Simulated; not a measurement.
## CdO (Monteponite, Fm-3m): cost and accuracy of phonon frequencies

Wanted: the same phonon run on CdO (Monteponite, Fm-3m) at several levels of theory.

Program: an electronic-structure code. Level of theory: DFT PBEsol, scalar-relativistic, plane waves, PAW; PAW set soft_1, in the first sound run; inputs show where later runs differ. Results are calculated unless marked as measured.

The experiments to compare with:

For CdO, rocksalt (literature value from the 1960s), “Correlations of charge neutrality level with electronic structure and p-d hybridization” (2017, pmc:5244377) quotes earlier work: infrared mode (zone-centre TO) 262 cm⁻¹ [Literature value from 1960s infrared work, described only as suggested; sample details …].

Report form: the programs' logs are mostly left out.

### Step 1. The starting structure

The structure is cubic, space group Fm-3m (No. 225). Conventional cell: a = 4.699 Å, b = 4.699 Å, c = 4.699 Å, α = 90.00°, β = 90.00°, γ = 90.00°. Nearest to Cd lie 6 O at 2.35 Å. Nearest to O lie 6 Cd at 2.35 Å. Farther neighbours and most contacts between anions are not listed.

Coordinates:

```cif
data_structure
_symmetry_space_group_name_H-M 'P 1'
_symmetry_Int_Tables_number 1
_cell_length_a 3.3227
_cell_length_b 3.3227
_cell_length_c 3.3227
_cell_angle_alpha 60.000
_cell_angle_beta 60.000
_cell_angle_gamma 60.000
_cell_volume 25.94
loop_
_atom_site_label
_atom_site_type_symbol
_atom_site_fract_x
_atom_site_fract_y
_atom_site_fract_z
_atom_site_occupancy
Cd1 Cd 0.00000 0.00000 0.00000 1
O2 O 0.50000 0.50000 0.50000 1
```

### Step 2. Bringing the structure to rest

The cell and atoms are relaxed, since residual forces and stress would shift the frequencies.

File input.yaml:

```yaml
crystal:
  lattice:
    - [0.0, 2.3495, 2.3495]
    - [2.3495, 0.0, 2.3495]
    - [2.3495, 2.3495, 0.0]
  atoms:
    - { symbol: Cd, position: [0.0, 0.0, 0.0] }
    - { symbol: O, position: [0.5, 0.5, 0.5] }
kpoints:
  mp_grid: { grid: [16, 16, 16] }
hamiltonian:
  xc: pbesol
  pseudopotentials: { kind: paw, paw: { folder: soft_1 }, xc_functional: pbe }
scf:
  occupations: { method: gaussian, width: 0.1 }
output:
  forces: true
  stress: true
  eigenvalues: true
  write_density: true
  write_potential: true
  elf: true
  volumetric_format: npy
relax:
  adjacent_minimum: "off"
  f_tol: 0.005
  max_steps: 80
  cell: { stress_tol: 0.05 }
```

On the command line:

```console
$ dft run input.yaml --threads 4 --pin off --max-ram 16384MiB --backend cpu --events-out ev --progress --plain --runs-dir out
```

Elapsed: 4.4 s, on 4 threads of Arm Neoverse V1, shared host; peak memory 0.42 GiB.

The steps of the relaxation:

| step | energy less that of the first step (eV) | largest force component (eV/Å) | pressure (GPa) | volume (Å³) |
| --- | --- | --- | --- | --- |
| 1 | 0.0000 | 0.0000 | -0.74 | 25.94 |
| 2 | -0.0006 | 0.0000 | 0.16 | 25.78 |
| 3 | -0.0006 | 0.0000 | 0.00 | 25.81 |
| 4* | -0.0003 | 0.0000 | -0.02 | 25.81 |

Relaxation steps marked * repeat the geometry before them on a plane-wave basis chosen anew for their cell, so energy and pressure can jump there.

Forces are held to the 48 operations that the run works with; a distortion that breaks them can't arise in this run.

| conventional cell, symmetrised | before | after | change |
| --- | --- | --- | --- |
| a (Å) | 4.699 | 4.691 | -0.2 % |
| b (Å) | 4.699 | 4.691 | -0.2 % |
| c (Å) | 4.699 | 4.691 | -0.2 % |
| volume (Å³/atom) | 12.97 | 12.90 | -0.5 % |

Final coordinates:

```
Cd O
1.0
     0.00000    2.34556    2.34556
     2.34556    0.00000    2.34556
     2.34556    2.34556    0.00000
Cd O
1 1
Direct
  0.00000 0.00000 0.00000
  0.50000 0.50000 0.50000
```

Numbers from this step:

```yaml
pressure: -0.01707 GPa
volume_per_atom: 12.90 Å³
gap_on_the_k_mesh: 0 eV
```

ELF in the ac plane of the conventional cell at fractional y = 0.000, with atoms of Cd and O within 0.2 Å of it. It is the smooth field of the valence electrons, not physical close to the nuclei.

Ten even steps from '0' (0.08) to '9' (0.90), each cell a mean:
```
85204876871147
43102688740023
11000233210001
32100011100012
87400234310268
68611378520487
48711489630486
88611356420378
65200122210146
11000011100001
22101456520012
64203788861135
96304864871148
```
Columns run along a (4.7 Å), rows up along c (4.7 Å), edges of the conventional cell, whose origin can differ from the input's. Atoms in or near the plane, at fractional coordinates: Cd at (0.00, 0.00), Cd at (0.50, 0.50), O at (0.50, 0.00), O at (0.00, 0.50).

Valence density in the ac plane of the conventional cell at fractional y = 0.000, with atoms of Cd and O within 0.2 Å of it. It is the smooth field of the valence electrons, not physical close to the nuclei.

Values in e/Å³, 13 rows by 14 columns, each cell a mean:
```
18  9  2  0  0  2  5  6  3  1  0  1  5 15
 5  3  1  0  0  1  1  2  1  0  0  0  2  4
 1  0  0  0  0  0  0  0  0  0  0  0  0  1
 0  0  0  0  0  0  1  1  0  0  0  0  0  0
 2  1  0  0  0  1  4  5  3  1  0  0  1  1
 6  3  1  0  1  5 14 18  9  2  0  0  2  5
 8  4  1  0  1  6 19 23 12  3  0  1  2  6
 4  2  1  0  1  3  9 11  6  1  0  0  1  3
 1  1  0  0  0  1  2  2  1  0  0  0  0  1
 0  0  0  0  0  0  0  0  0  0  0  0  0  0
 2  1  0  0  0  0  1  1  1  0  0  0  1  2
11  6  1  0  0  1  3  3  2  1  0  1  3  9
23 12  3  0  1  2  6  7  4  1  0  1  6 18
```
Columns run along a (4.7 Å), rows up along c (4.7 Å), edges of the conventional cell, whose origin can differ from the input's. Atoms in or near the plane, at fractional coordinates: Cd at (0.00, 0.00), Cd at (0.50, 0.50), O at (0.50, 0.00), O at (0.00, 0.50).

Electrostatic potential energy in the ac plane of the conventional cell at fractional y = 0.000, with atoms of Cd and O within 0.2 Å of it. With pseudopotentials it is smooth inside the atoms' cores, unlike the true potential.

Values in eV, 13 rows by 14 columns, each cell a mean:
```
-20 -15  -7   9  15  -3 -23 -25 -17  11  13   1 -11 -18
-11  -8   1  13  16  13  -1  -5   7  16  15   8  -4 -10
  2   6  12  15  16  15  14  13  15  16  16  14   9   3
 13  15  16  15  14   9   4   3   6  12  15  16  15  14
 -4   7  16  15   8  -4 -10 -11  -8   2  13  16  13   0
-25 -16  11  13   1 -11 -18 -20 -15  -7   9  15  -2 -23
-26 -21   8  13  -1 -12 -20 -23 -16  -8   8  14  -8 -25
-19  -6  14  14   4  -9 -14 -16 -12  -4  11  15   6 -15
  9  14  16  15  11   2  -5  -6  -2   7  14  16  16  11
 10  12  14  15  15  13  11  10  12  14  15  15  13  11
 -5  -1   8  14  16  16  12  10  14  16  15  12   3  -4
-15 -12  -3  11  15   7 -14 -18  -5  14  14   4  -9 -14
-23 -16  -8   8  14  -8 -25 -26 -21   8  13  -1 -12 -20
```
Columns run along a (4.7 Å; values clipped at the 3rd and 97th percentile), rows up along c (4.7 Å), edges of the conventional cell, whose origin can differ from the input's. Atoms in or near the plane, at fractional coordinates: Cd at (0.00, 0.00), Cd at (0.50, 0.50), O at (0.50, 0.00), O at (0.00, 0.50).

In this step the volume went from 12.97 to 12.90 Å³/atom.

### Step 3. Relaxing to small forces for the phonons

Phonons need a cell at rest on their own settings, so the relaxation is repeated with tight tolerances on forces and stress, using the mesh and the filling of the phonon run that follows.

input.yaml, the sections that differ from step 2:

```yaml
crystal:
  lattice:
    - [0.0, 2.3455606363, 2.3455606363]
    - [2.3455606363, 0.0, 2.3455606363]
    - [2.3455606363, 2.3455606363, 0.0]
  atoms:
    - { symbol: Cd, position: [0.0, 0.0, 0.0] }
    - { symbol: O, position: [0.5, 0.5, 0.5] }
scf:
  occupations: { method: methfessel_paxton, width: 0.2 }
output:
  forces: true
  stress: true
  eigenvalues: true
relax:
  adjacent_minimum: "off"
  f_tol: 0.001
  max_steps: 60
  cell: { stress_tol: 0.01 }
# kpoints, hamiltonian: as in step 2
```

Run time: 2.9 s. Hardware: 4 threads; peak memory 0.41 GiB; 10 s of CPU time.

Little changed from the start: no atom moved by 0.005 Å and no cell edge by 0.1 %.

This step gave:

```yaml
pressure: 0.008148 GPa
```

The forces vanish by symmetry and the pressure is 0.008 GPa, within the tolerances set. The cell now holds 12.90 Å³/atom.

### Step 4. Phonons at this level, level PBEsol, PAW; PAW set soft 1

Phonons at the base level, against which the other rungs are read.

input.yaml, the sections that differ from step 3:

```yaml
crystal:
  lattice:
    - [0.0, 2.3452758414, 2.3452758414]
    - [2.3452758414, 0.0, 2.3452758414]
    - [2.3452758414, 2.3452758414, 0.0]
  atoms:
    - { symbol: Cd, position: [0.0, 0.0, 0.0] }
    - { symbol: O, position: [0.5, 0.5, 0.5] }
output:
  eigenvalues: true
phonons:
  method: dfpt
# kpoints, hamiltonian, scf: as in step 3
# relax: removed
```

The job ended after 12 s (4 threads; peak memory 0.72 GiB; 43 s of CPU time).

This step gave:

```yaml
sum_rule_residual_before_enforcement: 5.89e-5 eV/Å²
point_group: m-3m
highest_optical_mode_at_the_zone_centre_no_lo_to_term: 253.6 cm⁻¹
lowest_optical_zone_centre_mode: 253.6 cm⁻¹
```

Patterns of degenerate modes are one choice out of their space. Modes at Γ, with each element's share of the kinetic energy:

| mode | frequency (cm⁻¹) | symmetry | Cd % | O % |
| --- | --- | --- | --- | --- |
| 1 | 0.0 | acoustic | 88 | 12 |
| 2 | 0.0 | acoustic | 88 | 12 |
| 3 | 0.0 | acoustic | 88 | 12 |
| 4 | 253.6 | T1u | 12 | 88 |
| 5 | 253.6 | T1u | 12 | 88 |
| 6 | 253.6 | T1u | 12 | 88 |

Displacements in mode 4 (253.6 cm⁻¹), the largest set to 1:
```
Cd1  0.00 -0.14 -0.01
O2   0.00  1.00  0.09
```

Acoustic zeros apart, the lowest mode solved is real, 254 cm⁻¹.

### Step 5. Relaxation at the next level, level LDA, PAW; PAW set soft 1

LDA is the simplest rung. It overbinds, so a smaller cell is to be expected. The cell is relaxed at this level first, starting from the base cell; the level goes from PBEsol, PAW; PAW set soft_1 to LDA, PAW; PAW set soft_1.

This step: DFT LDA, scalar-relativistic, plane waves, PAW; PAW set soft_1.

input.yaml, the sections that differ from step 4:

```yaml
hamiltonian:
  xc: lda
  pseudopotentials: { kind: paw, paw: { folder: soft_1 }, xc_functional: pbe }
output:
  forces: true
  stress: true
  eigenvalues: true
relax:
  adjacent_minimum: "off"
  f_tol: 0.001
  max_steps: 60
  cell: { stress_tol: 0.01 }
# crystal, kpoints, scf: as in step 4
# phonons: removed
```

It took 6.4 s on 4 threads; peak memory 0.41 GiB.

Step by step:

| step | energy less that of the first step (eV) | largest force component (eV/Å) | pressure (GPa) | volume (Å³) |
| --- | --- | --- | --- | --- |
| 1 | 0.0000 | 0.0000 | -5.35 | 25.80 |
| 2 | -0.0174 | 0.0000 | 1.47 | 24.69 |
| 3 | -0.0178 | 0.0000 | -0.09 | 24.92 |
| 4 | -0.0178 | 0.0000 | 0.00 | 24.91 |
| 5* | -0.0157 | 0.0000 | -0.13 | 24.91 |
| 6 | -0.0157 | 0.0000 | 0.00 | 24.89 |
| 7* | -0.0157 | 0.0000 | 0.00 | 24.89 |

Relaxation steps marked * repeat the geometry before them on a plane-wave basis chosen anew for their cell, so energy and pressure can jump there.

Forces are held to the 48 operations that the run works with; a distortion that breaks them can't arise in this run.

| conventional cell, symmetrised | before | after | change |
| --- | --- | --- | --- |
| a (Å) | 4.691 | 4.635 | -1.2 % |
| b (Å) | 4.691 | 4.635 | -1.2 % |
| c (Å) | 4.691 | 4.635 | -1.2 % |
| volume (Å³/atom) | 12.90 | 12.45 | -3.5 % |

Final coordinates:

```xyz
2
Lattice="0.0000 2.3174 2.3174 2.3174 0.0000 2.3174 2.3174 2.3174 0.0000" Properties=species:S:1:pos:R:3 pbc="T T T"
Cd    0.0000    0.0000    0.0000
O     2.3174    2.3174    2.3174
```

Numbers from this step:

| Item | Value |
| --- | --- |
| pressure | -0.004363 GPa |
| volume per atom | 12.45 Å³ |

The volume is 12.45 Å³/atom, -3.5 % against the base level.

### Step 6. Phonons at this level, level LDA, PAW; PAW set soft 1

Phonons at this level's own cell.

input.yaml, the sections that differ from step 5:

```yaml
crystal:
  lattice:
    - [0.0, 2.3174066727, 2.3174066727]
    - [2.3174066727, 0.0, 2.3174066727]
    - [2.3174066727, 2.3174066727, 0.0]
  atoms:
    - { symbol: Cd, position: [0.0, 0.0, 0.0] }
    - { symbol: O, position: [0.5, 0.5, 0.5] }
output:
  eigenvalues: true
phonons:
  method: dfpt
# kpoints, hamiltonian, scf: as in step 5
# relax: removed
```

Elapsed: 11 s, on 4 threads; peak memory 0.7 GiB.

Patterns of degenerate modes are one choice out of their space. Modes at Γ, with each element's share of the kinetic energy:

| mode | frequency (cm⁻¹) | symmetry | Cd % | O % |
| --- | --- | --- | --- | --- |
| 1 | 0.0 | acoustic | 88 | 12 |
| 2 | 0.0 | acoustic | 88 | 12 |
| 3 | 0.0 | acoustic | 88 | 12 |
| 4 | 267.9 | T1u | 12 | 88 |
| 5 | 267.9 | T1u | 12 | 88 |
| 6 | 267.9 | T1u | 12 | 88 |

The highest optical mode at the zone centre (no LO-TO term) is 267.9 cm⁻¹, +14.3 cm⁻¹ against the base run, at a volume -3.5 % from the base.

### Step 7. Relaxation at the next level, level PBE, PAW; PAW set soft 1

PBE is the common GGA; it tends to give cells a little large. The cell is relaxed at this level first, starting from the base cell; the level goes from PBEsol, PAW; PAW set soft_1 to PBE, PAW; PAW set soft_1.

This step: DFT PBE, scalar-relativistic, plane waves, PAW; PAW set soft_1.

File input.yaml:

```yaml
crystal:
  lattice:
    - [0.0, 2.3452758414, 2.3452758414]
    - [2.3452758414, 0.0, 2.3452758414]
    - [2.3452758414, 2.3452758414, 0.0]
  atoms:
    - { symbol: Cd, position: [0.0, 0.0, 0.0] }
    - { symbol: O, position: [0.5, 0.5, 0.5] }
kpoints:
  mp_grid: { grid: [16, 16, 16] }
hamiltonian:
  xc: pbe
  pseudopotentials: { kind: paw, paw: { folder: soft_1 } }
scf:
  occupations: { method: methfessel_paxton, width: 0.2 }
output:
  forces: true
  stress: true
  eigenvalues: true
  write_density: true
  write_potential: true
  elf: true
  volumetric_format: npy
relax:
  adjacent_minimum: "off"
  f_tol: 0.001
  max_steps: 60
  cell: { stress_tol: 0.01 }
```

Run time: 6.9 s. Hardware: 4 threads; peak memory 0.42 GiB; 25 s of CPU time.

Step by step:

| step | energy less that of the first step (eV) | largest force component (eV/Å) | pressure (GPa) | volume (Å³) |
| --- | --- | --- | --- | --- |
| 1 | 0.0000 | 0.0000 | 6.96 | 25.80 |
| 2 | -0.0226 | 0.0000 | -1.06 | 27.29 |
| 3 | -0.0237 | 0.0000 | -0.09 | 27.08 |
| 4 | -0.0237 | 0.0000 | 0.00 | 27.06 |
| 5* | -0.0269 | 0.0000 | 0.17 | 27.06 |
| 6 | -0.0269 | 0.0000 | 0.00 | 27.10 |
| 7* | -0.0269 | 0.0000 | 0.01 | 27.10 |

Relaxation steps marked * repeat the geometry before them on a plane-wave basis chosen anew for their cell, so energy and pressure can jump there.

Forces are held to the 48 operations that the run works with; a distortion that breaks them can't arise in this run.

| conventional cell, symmetrised | before | after | change |
| --- | --- | --- | --- |
| a (Å) | 4.691 | 4.768 | +1.7 % |
| b (Å) | 4.691 | 4.768 | +1.7 % |
| c (Å) | 4.691 | 4.768 | +1.7 % |
| volume (Å³/atom) | 12.90 | 13.55 | +5.0 % |

Final coordinates:

```xyz
2
Lattice="0.0000 2.3840 2.3840 2.3840 0.0000 2.3840 2.3840 2.3840 0.0000" Properties=species:S:1:pos:R:3 pbc="T T T"
Cd    0.0000    0.0000    0.0000
O     2.3840    2.3840    2.3840
```

The volume is 13.55 Å³/atom, +5.0 % against the base level.

### Step 8. Phonons at this level, level PBE, PAW; PAW set soft 1

input.yaml, the sections that differ from step 7:

```yaml
crystal:
  lattice:
    - [0.0, 2.3839984703, 2.3839984703]
    - [2.3839984703, 0.0, 2.3839984703]
    - [2.3839984703, 2.3839984703, 0.0]
  atoms:
    - { symbol: Cd, position: [0.0, 0.0, 0.0] }
    - { symbol: O, position: [0.5, 0.5, 0.5] }
output:
  eigenvalues: true
phonons:
  method: dfpt
# kpoints, hamiltonian, scf: as in step 7
# relax: removed
```

Run time: 12 s. Hardware: 4 threads; peak memory 0.72 GiB.

The highest optical mode at the zone centre (no LO-TO term) is 228.0 cm⁻¹, -25.6 cm⁻¹ against the base run, at a volume +5.0 % from the base.

(Continued in part 2 of 2.)

[Logs are printed without paths, hosts, clocks, repeated set-up lines and the standing remarks that a program may print on its own settings, such as how far it seeks lower states.]

[Hosts, paths, dates, database ids (printed as entryN), source tags and the programs' standing remarks are cut or masked in the printed files.]
